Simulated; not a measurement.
# From HSE06 to G0W0: Bi2S3 (Bismuthinite)

Wanted: the fundamental gap of Bi2S3 (Bismuthinite) with a many-body correction, and what it costs.

Program: an electronic-structure code. Level of theory: HSE06, then G0W0 on it, plane waves, PAW. Results are calculated unless marked as measured.

**The experiments to reproduce.**

- Gap 1.3 eV: band gap, approximate experimental value from earlier reports; bulk crystal (pristine material, literature) (quoted in “Thermoelectric Performance of n-Type Magnetic Element Doped Bi2S3”, 2022, pmc:9096796).

Most raw output is cut from this account.

In doubt: masses and optical values from hybrid runs of this build are listed as unsure (step 3), which bears on the screening that GW takes from such a start.

## (1) Starting point

Symmetry: Pnma, No. 62, orthorhombic system. The conventional cell has a = 11.316 Å, b = 3.971 Å, c = 11.178 Å, α = 90.00°, β = 90.00°, γ = 90.00°. Bi has 6 S at 2.67 to 3.06 Å nearest. Nearest to Bi lie 7 S at 2.59 to 3.32 Å. S has 3 Bi at 2.68 to 2.74 Å nearest. S has 5 Bi at 2.59 to 3.06 Å nearest. Nearest to S lie 5 Bi at 2.67 to 3.32 Å. Farther neighbours and most contacts between anions are not listed.

The cell and positions come from the Crystallography Open Database and are kept as given unless a step says otherwise. Spin-orbit coupling is left out unless a step names it. The default PAW set here is soft_2. Its files were made with PBE.

## (2) The starting point: HSE06

The screened hybrid is the usual rung above semilocal functionals: a quarter of exact exchange, cut off beyond a few ångström.

This step: DFT, HSE06, plane waves, PAW.

Input file input.yaml:

```yaml
crystal:
  lattice:
    - [11.316, 0.0, 0.0]
    - [0.0, 3.9709, 0.0]
    - [0.0, 0.0, 11.178]
  atoms:
    - { symbol: Bi, position: [0.48339, 0.25, 0.32581] }
    - { symbol: Bi, position: [0.01661, 0.75, 0.82581] }
    - { symbol: Bi, position: [0.98339, 0.25, 0.17419] }
    - { symbol: Bi, position: [0.51661, 0.75, 0.67419] }
    - { symbol: Bi, position: [0.34069, 0.75, 0.03429] }
    - { symbol: Bi, position: [0.15931, 0.25, 0.53429] }
    - { symbol: Bi, position: [0.84069, 0.75, 0.46571] }
    - { symbol: Bi, position: [0.65931, 0.25, 0.96571] }
    - { symbol: S, position: [0.2854, 0.25, 0.1941] }
    - { symbol: S, position: [0.2146, 0.75, 0.6941] }
    - { symbol: S, position: [0.7854, 0.25, 0.3059] }
    - { symbol: S, position: [0.7146, 0.75, 0.8059] }
    - { symbol: S, position: [0.55, 0.75, 0.1284] }
    - { symbol: S, position: [0.95, 0.25, 0.6284] }
    - { symbol: S, position: [0.05, 0.75, 0.3716] }
    - { symbol: S, position: [0.45, 0.25, 0.8716] }
    - { symbol: S, position: [0.3756, 0.75, 0.4423] }
    - { symbol: S, position: [0.1244, 0.25, 0.9423] }
    - { symbol: S, position: [0.8756, 0.75, 0.0577] }
    - { symbol: S, position: [0.6244, 0.25, 0.5577] }
kpoints:
  mp_grid: { grid: [2, 4, 2] }
  band_path:
    path:
      - [0.0, 0.0, 0.0]
      - [0.5, 0.0, 0.0]
      - [0.5, 0.5, 0.0]
      - [0.0, 0.5, 0.0]
      - [0.0, 0.0, 0.5]
      - [0.5, 0.0, 0.5]
      - [0.5, 0.5, 0.5]
      - [0.0, 0.5, 0.5]
      - [0.35, 0.0, 0.0]
      - [0.0, 0.0, 0.15]
      - [0.0, 0.0, 0.2]
    npoints: 1
hamiltonian:
  xc: hse06
scf:
  occupations: { method: fixed }
  n_extra_bands: 10
output:
  eigenvalues: true
```

Run with:

```bash
dft run input.yaml --threads 16 --pin off --max-ram 82944MiB --backend cuda --events-out ev --progress --plain --runs-dir out --devices 1 --max-vram 78GiB
```

Wall time 33 s (1 × NVIDIA GB200 (shared by 2 runs) with 16 threads of Arm Neoverse V2, shared host); peak memory 3.4 GiB.

Numbers from this step:

```
gap                     : 2.046 eV
valence top at          : k = (0.350, 0.000, 0.000)
conduction bottom at    : k = (0.000, 0.000, 0.150)
least direct gap        : 2.074 eV
exact-exchange fraction : 0.25
```

The gap is indirect, with the least direct gap 0.03 eV higher.

## (3) The quasiparticle correction

G0W0 replaces the xc potential by the self-energy, built once from these orbitals. Only a window of levels is corrected, while the sums run over the empty bands that the input names. This step takes hard PAW files.

This step: G0W0 on HSE06, plane waves, PAW.

Changes to input.yaml since step 2:

```diff
@@ -28,22 +28,12 @@
   mp_grid: { grid: [2, 4, 2] }
-  band_path:
-    path:
-      - [0.0, 0.0, 0.0]
-      - [0.5, 0.0, 0.0]
-      - [0.5, 0.5, 0.0]
-      - [0.0, 0.5, 0.0]
-      - [0.0, 0.0, 0.5]
-      - [0.5, 0.0, 0.5]
-      - [0.5, 0.5, 0.5]
-      - [0.0, 0.5, 0.5]
-      - [0.35, 0.0, 0.0]
-      - [0.0, 0.0, 0.15]
-      - [0.0, 0.0, 0.2]
-    npoints: 1
 hamiltonian:
   xc: hse06
+  pseudopotentials: { kind: paw, source: dft }
 scf:
   occupations: { method: fixed }
-  n_extra_bands: 10
-output:
-  eigenvalues: true
+gw:
+  n_empty_bands: 1499
+  ecut_chi: 120.0
+  qp_bands: [v4, c4]
+  qp_kpoints: band_edges
+  screening: { model: contour_deformation }
```

Wall time 9.7 min (1 × NVIDIA GB200 (shared by 2 runs) with 16 threads); peak memory 12 GiB.

This step gave:

```
bands summed                                 : 1627
RPA ε∞ on this mesh (eigenvalues)            : 7.662, 9.969, 9.976
plane waves in the screening matrix          : 1525
q-points in the mesh                         : 16
G0W0 gap on the mesh                         : 2.063 eV
k of the valence top                         : -0.5, 0, 0
k of the conduction bottom                   : 0, 0, 0
starting gap on the mesh                     : 2.079 eV
Z at the valence top                         : 0.7652
Z at the conduction bottom                   : 0.8039
least direct G0W0 gap on the computed points : 2.144 eV
```

The gap on the mesh goes from 2.08 eV to 2.06 eV, a correction of −0.02 eV. Between the two edge states, bare exchange in place of the xc potential would open the gap by 4.73 eV, and correlation takes back 4.75 eV. The start differs from the 2.05 eV found before because this mesh misses an edge (the files differ too).

Limits: finite bands, cutoff and mesh; no spin-orbit coupling; coarse k mesh. v1 is the top filled band, c1 the lowest empty one. Levels before and after the correction, in eV, zero at the valence-band top of each column:

|  | conduction bottom | valence top |
| --- | --- | --- |
| HSE06 | 2.08 | 0.00 |
| G0W0 | 2.06 | 0.00 |

|  | level | occupation | energy (eV) |
| --- | --- | --- | --- |
| HSE06 | Γ v3 | 2 | -0.192 |
| HSE06 | Γ v2 | 2 | -0.148 |
| HSE06 | Γ v1 | 2 | -0.071 |
| HSE06 | Γ c1 | 0 | 2.079 |
| HSE06 | Γ c2 | 0 | 2.486 |
| HSE06 | Γ c3 | 0 | 2.593 |
| HSE06 | (-0.5 0 0) v3 | 2 | -0.245 |
| HSE06 | (-0.5 0 0) v2-v1 | 2 | 0.000 |
| HSE06 | (-0.5 0 0) c1-c2 | 0 | 2.503 |
| HSE06 | (-0.5 0 0) c3 | 0 | 2.660 |
| G0W0 | Γ v3 | 2 | -0.187 |
| G0W0 | Γ v2 | 2 | -0.140 |
| G0W0 | Γ v1 | 2 | -0.080 |
| G0W0 | Γ c1 | 0 | 2.063 |
| G0W0 | Γ c2 | 0 | 2.528 |
| G0W0 | Γ c3 | 0 | 2.634 |
| G0W0 | (-0.5 0 0) v3 | 2 | -0.240 |
| G0W0 | (-0.5 0 0) v2-v1 | 2 | 0.000 |
| G0W0 | (-0.5 0 0) c1-c2 | 0 | 2.550 |
| G0W0 | (-0.5 0 0) c3 | 0 | 2.688 |

The parts of the quasiparticle energy at the two band edges (eV; QP = start + Σx + Σc − Vxc):

| run | edge | start | Σx | Σc | Vxc | Z | QP |
| --- | --- | --- | --- | --- | --- | --- | --- |
| G0W0 | valence top | 8.00 | -17.46 | 1.52 | -15.90 | 0.77 | 7.96 |
| G0W0 | conduction bottom | 10.08 | -9.22 | -3.23 | -12.39 | 0.80 | 10.03 |

For a hybrid start, Vxc holds its share of exact exchange.

The mesh misses an edge: the HSE06 gap is 2.08 eV on it and 2.05 eV over the chosen points and its own mesh together. Taking the shift of −0.02 eV as rigid gives 2.03 eV for the zone.

## (4) What came out

```json
{"HSE06 gap": "2.05 eV, indirect (only 28 meV under the direct gap)", "G0W0 gap on the mesh": "2.06 eV, from k = (-0.500, 0.000, 0.000) to k = Γ", "G0W0 gap over the zone (rigid shift)": "2.03 eV", "GW settings": "2×4×2 mesh, 1499 empty bands, screening to 120 eV, hard PAW files", "known limits": "not at the basis limit; no spin-orbit coupling; coarse k mesh"}
```

In words: The correction moves the gap on the mesh from 2.08 eV to 2.06 eV (−0.02 eV): the valence edge shifts by −0.04 eV and the conduction edge by −0.06 eV on the run's own scale. Z is 0.77 and 0.80 at the edges, as usual for well-defined quasiparticles. The GW step took 9.7 min, about 18 times the 33 s of the HSE06 step. Bands and cutoff are finite, so the gap is not at the basis limit. The miss can reach some tenths of an eV and take either sign; the mesh is an error of its own. Against experiment, by G0W0@HSE06: the gap of 2.03 eV lies +0.73 eV from the measured 1.3 eV (kind not stated, quoted 2022). The calculation has static nuclei and no excitons; a measured gap holds zero-point and thermal motion, which mostly lowers it. A miss this large is more than these effects usually give: tightly bound excitons can cover part of it, absorption edges can read low, one-shot GW can overshoot, and the runs shown don't tell these apart. With atoms this heavy the missing spin-orbit coupling can matter too. The 2×4×2 mesh is coarse for this cell (its supercell is 16 Å along the shortest edge). The RPA ε∞ on it, from the HSE06 start, is 7.66, 9.97 and 9.98; such meshes misread the long-range screening, most where the gap is narrow. Where an edge is built on 6p states of lead, bismuth or thallium, scalar-relativistic gaps usually stand too wide, by a few tenths to over one eV.

[Paths, hosts, dates, memory and timing lines, banners, echoed tables and standing remarks are left out of the program output.]

[Logs are printed without paths, hosts, clocks, repeated set-up lines and the standing remarks that a program may print on its own settings, such as how far it seeks lower states.]

[Runs of the session that timed out or met a known fault of the program may be left out.]

[Cells called generated may have been cut or substituted from an entry of the Crystallography Open Database or the Materials Project.]

[Hosts, paths, dates, database ids (printed as entryN), source tags and the programs' standing remarks are cut or masked in the printed files.]
